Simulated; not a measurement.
# Formation energy and levels of the substitutional impurity Ba_Sr in SrAl2S4 (Cccm)

Aim: at which Fermi levels does Ba_Sr in SrAl2S4 (Cccm) change its charge? The model is a cell of 56 host atoms with 1 Sr taken out and 1 Ba put in.

Main program and level: unnamed code; place-levels on PBEsol runs: charge-transition levels and formation energies with image-charge correction and potential alignment at the atomic sites.

## Step 1: Set-up

The cell holds 56 atoms: 7 Sr, 1 Ba, 16 Al and 32 S. Cell: a = 14.695 Å, b = 11.978 Å, c = 11.937 Å, α = 75.8°, β = 52.2°, γ = 52.0°. It derives from SrAl2S4 (space group Cccm). Nearest the centre at fractional (0.875, 0.375, 0.125): Ba3 at 0.00 Å, S38 at 3.07 Å, S35 at 3.07 Å, S27 at 3.07 Å, S31 at 3.07 Å, S45 at 3.11 Å, S44 at 3.11 Å, S43 at 3.11 Å.

Screening for the image-charge correction: ε∞ = (5.15, 4.65, 4.64), ε0 = (9.32, 8.46, 7.92), computed on the host (DFPT, PBEsol).

The cell's shortest repeat is 11.8 Å.

## Step 2: The runs of each charge state

Levels follow from differences of total energies between charge states, each relaxed by itself.

The atoms start from small random displacements, which break the site symmetry. Forces are taken at the zone centre alone. The cell holds 1 electron more than the neutral one, with a uniform background that keeps it neutral on the whole. The electron count is odd, so at least one spin is unpaired; this run locks the moment at 1 μB.

One of the inputs; charge, spin and start change from state to state.

The input, qm1_M1.relax/input.yaml:

```yaml
crystal:
  lattice:
    - [0.0, 10.36681651, 10.41477529]
    - [5.9170856, 0.0, 10.41477529]
    - [5.9170856, 10.36681651, 0.0]
  atoms:
    - { symbol: Sr, position: [0.375, 0.875, 0.125] }
    - { symbol: Sr, position: [0.375, 0.875, 0.625] }
    - { symbol: Sr, position: [0.875, 0.375, 0.125] }
[... 5 atom lines left out ...]
    - { symbol: Al, position: [0.11860937, 0.88139063, 0.11981371] }
[... 1 atom line left out ...]
    - { symbol: Al, position: [0.61860937, 0.38139063, 0.11981371] }
    - { symbol: Al, position: [0.61860937, 0.38139063, 0.61981371] }
    - { symbol: Al, position: [0.38139063, 0.61860937, 0.38018629] }
[... 1 atom line left out ...]
    - { symbol: Al, position: [0.88139063, 0.11860937, 0.38018629] }
[... 2 atom lines left out ...]
    - { symbol: Al, position: [0.36981371, 0.13018629, 0.86860937] }
    - { symbol: Al, position: [0.86981371, 0.63018629, 0.36860937] }
    - { symbol: Al, position: [0.86981371, 0.63018629, 0.86860937] }
    - { symbol: Al, position: [0.13018629, 0.36981371, 0.13139063] }
    - { symbol: Al, position: [0.13018629, 0.36981371, 0.63139063] }
    - { symbol: Al, position: [0.63018629, 0.86981371, 0.13139063] }
[... 3 atom lines left out ...]
    - { symbol: S, position: [0.82363617, 0.17636383, 0.09106716] }
[... 3 atom lines left out ...]
    - { symbol: S, position: [0.67636383, 0.32363617, 0.40893284] }
[... 3 atom lines left out ...]
    - { symbol: S, position: [0.84106716, 0.65893284, 0.07363617] }
[... 2 atom lines left out ...]
    - { symbol: S, position: [0.15893284, 0.34106716, 0.92636383] }
[... 4 atom lines left out ...]
    - { symbol: S, position: [0.91743095, 0.41743095, 0.33256905] }
    - { symbol: S, position: [0.91743095, 0.41743095, 0.83256905] }
    - { symbol: S, position: [0.08256905, 0.08256905, 0.16743095] }
[... 1 atom line left out ...]
    - { symbol: S, position: [0.58256905, 0.58256905, 0.16743095] }
[... 8 atom lines left out ...]
    - { symbol: S, position: [0.91743095, 0.91743095, 0.83256905] }
  supercell: [1, 1, 1]
  defects: [{ substitution: { at: 2, symbol: Ba } }]
total_charge: -1
basis:
  ecutwfc: 420
  xc_grid: 2
hamiltonian:
  xc: pbesol
kpoints:
  mp_grid: { grid: [1, 1, 1] }
magnetization:
  spin_polarized: true
  initial_magnetization: 1
  spin_locking: { lock_magnetization: hard }
scf:
  occupations: { method: fixed }
  max_iter: 60
output:
  forces: true
  charged_corrections: { epsilon: [5.15, 4.65, 4.64], static_epsilon: [9.32, 8.46, 7.92] }
relax:
  f_tol: 0.02
  max_steps: 80
  random_displacement: { seed: 7627 }
checkpoint:
  write: "../qm1_M1.relax.run"
  compress: false
  write_wavefunctions: true
  write_every: 100000
```

Launch:

```sh
dft run input.yaml --threads 4 --pin off --max-ram 6594MiB --backend cpu --events-out ev --progress --plain --runs-dir out
```

The run of this state that the levels use, under PBEsol:

The input, qm1_M1.point/input.yaml:

```yaml
crystal:
  checkpoint: "../qm1_M1.relax.run"
  host: checkpoint
total_charge: -1
basis:
  ecutwfc: 420
  xc_grid: 2
hamiltonian:
  xc: pbesol
kpoints:
  mp_grid: { grid: [1, 1, 1] }
magnetization:
  spin_polarized: true
  initial_magnetization: 1
  spin_locking: { lock_magnetization: hard }
scf:
  occupations: { method: fixed }
  max_iter: 60
output:
  forces: true
  eigenvalues: true
  charged_corrections:
    epsilon: [5.15, 4.65, 4.64]
    static_epsilon: [9.32, 8.46, 7.92]
    defect_position: [0.875, 0.375, 0.125]
  eigenstates: { localisation: true }
  populations: true
  efg: {}
  band_densities: [{ bands: [v1, v1] }, { bands: [c1, c1] }]
  write_density: true
  write_potential: true
  volumetric_format: npy
checkpoint:
  read: "../qm1_M1.relax.run"
  write: "../qm1_M1.point.run"
  compress: false
  write_wavefunctions: false
  write_every: 100000
```

Relaxations under PBEsol at the zone centre alone; times on 4 threads of Arm Neoverse V2, shared host:

```
charge  moment (μB)  occupations    outcome  steps  largest displacement against the far atoms (Å)     time
    −1            1        fixed  converged      5                                            0.09     57 s
     0            0        fixed  converged      5                                            0.08     22 s
    +1            1        fixed  converged     13                                            0.10  2.4 min
```

Single points under PBEsol at the zone centre alone; times on 4 threads of Arm Neoverse V2, shared host:

```
charge  moment (μB)  occupations    outcome   time
    −1            1        fixed  converged   16 s
     0            0        fixed  converged  5.2 s
    +1            1        fixed  converged   15 s
```

Distances (Å) from Ba3 to the nearest atoms after relaxation with PBEsol:

```
charge  moment (μB)      1.      2.      3.      4.      5.      6.
    −1            1  S 3.15  S 3.15  S 3.16  S 3.16  S 3.17  S 3.17
     0            0  S 3.15  S 3.15  S 3.15  S 3.15  S 3.17  S 3.17
    +1            1  S 3.14  S 3.14  S 3.16  S 3.16  S 3.17  S 3.17
```

## Step 3: Placing the levels, PBEsol

A charged cell interacts with its images and the background, and its potential has another zero than the host's. place-levels removes the first by a point-charge model, screened by the static dielectric constant since the ions have relaxed around the charge, and the second by comparing potentials at atoms far from the defect.

The host is a run of the defect-free crystal in the same cutoffs, grids and k-points, so that basis and sampling errors cancel in part in the differences. The host is run in a cell of 28 atoms on a matching mesh. Its band edges are searched through the zone by a band path, so the gap is smaller than, or equal to, that on the mesh. Chemical potentials are energies per atom of Sr (fcc) and Ba (bcc), run with the same functional and cutoff.

The input, levels.point.yaml:

```yaml
host:
  run: host.point.run
states: [qm1_M1.point.run, q0.point.run, qp1_M1.point.run]
geometry_from:
  qm1_M1.point.run: qm1_M1.relax.run
  q0.point.run: q0.relax.run
  qp1_M1.point.run: qp1_M1.relax.run
  host.point.run: host.relax.run
chemical_potentials:
  Sr:
    energy: -3492.215259
    dataset: "<sha256 of the dataset>"
  Ba:
    energy: -5862.611346
    dataset: <sha256 of the dataset>
```

Launch:

```sh
dft place-levels levels.point.yaml -- --threads 4 --pin off --max-ram 6594MiB
```

Numbers of over 12 decimals in the logs are rounded to 6 here.

The program printed:

```text
[... repeated set-up lines and file paths are left out, and long positions are rounded to six places ...]
(+1/0) 0.009 eV beneath the valence edge (-0.173 eV without the band-filling correction), in the valence band
(0/-1) 3.847 eV above the valence edge, in the conduction band
formation energy of charge +1: -0.131 eV with the Fermi level at the valence edge
formation energy of charge 0: -0.140 eV with the Fermi level at the valence edge
formation energy of charge -1: +3.707 eV with the Fermi level at the valence edge
  edges by pbesol, gap 3.798 eV; the host is sampled to repeats of 11.83 Å
  the defect's cells are sampled to repeats of 11.83 Å, like sampling
  charge +1: -67104.3223 eV with its correction of +0.227 eV, at epsilon [9.32, 8.46, 7.92], aligned at sites: +0.0033 eV, mean over 17 atomic sites at or beyond 5.92 Å from the defect at [0.8750, 0.3750, 0.1250], with +0.004380 for the charge's moments and [...]
  charge 0: +0.000 eV for its dipole among its images, +0.000 omitted
  charge -1: -67091.7511 eV with its correction of +0.076 eV, at epsilon [9.32, 8.46, 7.92], aligned at sites: +0.1469 eV, mean over 17 atomic sites at or beyond 5.92 Å from the defect at [0.8750, 0.3750, 0.1250], with +0.000000 for the charge's moments and [...]
  of states[2] (qp1_M1.point.run): how wide its charge is, is not read beside other atoms or cores, and a band state would take no correction. [...]
  of states[1] (q0.point.run): its only k-point is the zone centre, where a defect's energies can be off by tenths of an eV or more: see "From the zone centre to a mesh" in the quickstart; [...]
  of states[0] (qm1_M1.point.run): how wide its charge is, is not read beside other atoms or cores, and a band state would take no correction. [...]
```

The job ended after 0.16 s (4 threads of Arm Neoverse V2, shared host).

Under PBEsol the gap is 3.80 eV, (+1/0) -0.01 (outside the gap) (with band filling), (0/−1) 3.85 (outside the gap) eV.

Levels between the charges placed, in eV above the valence top:

```
        gap (eV)  (+1/0)  (0/−1)
PBEsol      3.80   -0.01    3.85
```

Corrections by state:

```
charge  moment (μB)  image terms and alignment (eV)  band filling (eV)                               ε used  over the lowest of its charge, as the program ranks them, band filling apart (eV)
    +1          1.0                           0.227             -0.164  principal values (7.92, 8.46, 9.32)                                                                              0.000
     0          0.0                           0.000                  -                                    -                                                                              0.000
    −1          1.0                           0.076                  -  principal values (7.92, 8.46, 9.32)                                                                              0.000
```

From the program's caveats on the states, each cut to its opening words:

- charge +1 (1 μB), −1 (1 μB): how wide its charge is, is not read beside other atoms or cores, and a band state would take no correction
- charge +1 (1 μB), 0, −1 (1 μB): its only k-point is the zone centre, where a defect's energies can be off by tenths of an eV or more
- charge +1 (1 μB): a band-filling correction moves a carrier to the host's band edge, which changes its energy by -0.164 eV
- charge +1 (1 μB): its displacements don't fall off away from the defect: farther atoms stand 0.026 Å off the host's places
- charge 0: its displacements don't fall off away from the defect: farther atoms stand 0.025 Å off the host's places
- charge −1 (1 μB): its displacements don't fall off away from the defect: farther atoms stand 0.024 Å off the host's places

Formation energies (eV), elemental references (Δμ(Sr) = 0.00 eV, Δμ(Ba) = 0.00 eV):

```
charge  Fermi level at the valence top  at the conduction bottom
    +1                           -0.13                      3.67
     0                           -0.14                     -0.14
    −1                            3.71                     -0.09
```

## Step 4: place-levels, LDA

LDA on the same structure is run to see how far the result rests on the functional, though not on the errors that semilocal functionals share.

The input, qm1_M1.lda/input.yaml:

```yaml
crystal:
  checkpoint: "../qm1_M1.relax.run"
  host: checkpoint
total_charge: -1
basis:
  ecutwfc: 420
  xc_grid: 2
hamiltonian:
  xc: lda
kpoints:
  mp_grid: { grid: [1, 1, 1] }
magnetization:
  spin_polarized: true
  initial_magnetization: 1
  spin_locking: { lock_magnetization: hard }
scf:
  occupations: { method: fermi_dirac, width: 0.01 }
  max_iter: 60
output:
  forces: true
  eigenvalues: true
  charged_corrections:
    epsilon: [5.15, 4.65, 4.64]
    static_epsilon: [9.32, 8.46, 7.92]
    defect_position: [0.875, 0.375, 0.125]
checkpoint:
  write: "../qm1_M1.lda.run"
  compress: false
  write_wavefunctions: false
  write_every: 100000
```

The job ended after 20 s (4 threads; peak memory 1.9 GiB; 77 s of CPU time).

The input, levels.lda.yaml:

```yaml
host:
  run: host.lda.run
states: [qm1_M1.lda.run, q0.lda.run, qp1_M1.lda.run]
geometry_from:
  qm1_M1.lda.run: qm1_M1.relax.run
  q0.lda.run: q0.relax.run
  qp1_M1.lda.run: qp1_M1.relax.run
  host.lda.run: host.relax.run
chemical_potentials:
  Sr:
    energy: -3444.31891
    dataset: "<sha256 of the dataset>"
  Ba:
    energy: -5779.583074
    dataset: <sha256 of the dataset>
```

Launch:

```sh
dft place-levels levels.lda.yaml -- --threads 4 --pin off --max-ram 6594MiB
```

The program printed:

```text
(+1/0) 0.000 eV above the valence edge (-0.167 eV without the band-filling correction), 3.667 eV under the conduction edge
(0/-1) 3.698 eV above the valence edge (+3.740 eV without the band-filling correction), in the conduction band
formation energy of charge +1: -0.201 eV with the Fermi level at the valence edge
formation energy of charge 0: -0.201 eV with the Fermi level at the valence edge
formation energy of charge -1: +3.497 eV with the Fermi level at the valence edge
  edges by lda, gap 3.667 eV; the host is sampled to repeats of 11.83 Å
[... the lines on each state left out ...]
```

Run time: 0.16 s. Hardware: 4 threads.

Under LDA the gap is 3.67 eV, (+1/0) 0.00 (with band filling), (0/−1) 3.70 (outside the gap) (with band filling) eV; the stage before (PBEsol) gave a gap of 3.80 eV and levels within 0.15 eV of these.

## Step 5: Side by side

Levels between neighbouring charges, in eV above each run's own valence top:

```
                                             gap (eV)  (+1/0)  (0/−1)  CPU time a state at this stage (restarts are quicker than cold starts)
                  PBEsol, zone centre alone      3.80   -0.01    3.85                                                                    44 s
LDA on PBEsol structures, zone centre alone      3.67    0.00    3.70                                                                    59 s
```

## Step 6: Outcome

| Item | Value |
| --- | --- |
| gap of the host | 3.80 eV (PBEsol) |
| level (plus 1/0) | 0.01 eV below the valence top (-0.17 eV above the valence top without the band-filling term) |
| level (0/minus 1) | 3.85 eV above the valence top, past the conduction bottom |
| lowest of the charges placed, just above the valence top (0.02 eV) | 0 |
| lowest of the charges placed, just below the conduction bottom (0.02 eV) | 0 |
| lowest formation energy at mid-gap of the charges run, elemental references | -0.14 eV |

**Reading.** Of the charges placed (−1, 0 and +1), 0 is the lowest from 0.02 eV above the valence top to 0.02 eV below the conduction bottom, a gap of 3.80 eV. (0/−1) lies 0.05 eV from a band edge, less than the doubt on such levels. States placed: +1 at 1 μB; 0 at 0 μB; −1 at 1 μB. Other spin states or structures, where not listed, weren't placed. The program finds carriers beyond a band edge of the host and adds a band-filling term at charge +1 (-0.16 eV); steps to such a charge show no bound level, and a defect level inside a band would be read the same way. Ba is taken at its element; compounds, which aren't counted here, bound the chemical potentials and would shift these formation energies. The lowest formation energy (elemental references) is negative across the gap, so the defect would form by itself: these chemical potentials lie beyond what competing compounds allow, or the host is unstable against it. Keep in mind: sampling at the zone centre alone can move energies of charged and open-shell states by tenths of an eV or more in cells of this size; PBEsol makes the gap too small and tends to spread out bound carriers; spin–orbit coupling, which can matter with heavy atoms, is left out.

[Logs are printed without paths, hosts, clocks, repeated set-up lines and the standing remarks that a program may print on its own settings, such as how far it seeks lower states.]

[Hosts, paths, dates, database ids (printed as entryN), source tags and the programs' standing remarks are cut or masked in the printed files.]

[Where a table of states has a column of steps, it counts the stored structures, which are thinned; the runs took as many ionic steps or more.]

[A defect's name tells the site on which it was built; relaxed atoms can leave that site.]

[For some hosts the program warned that the k-mesh of the response run may be too coarse for force constants and the static dielectric constant; such warnings are not shown here.]
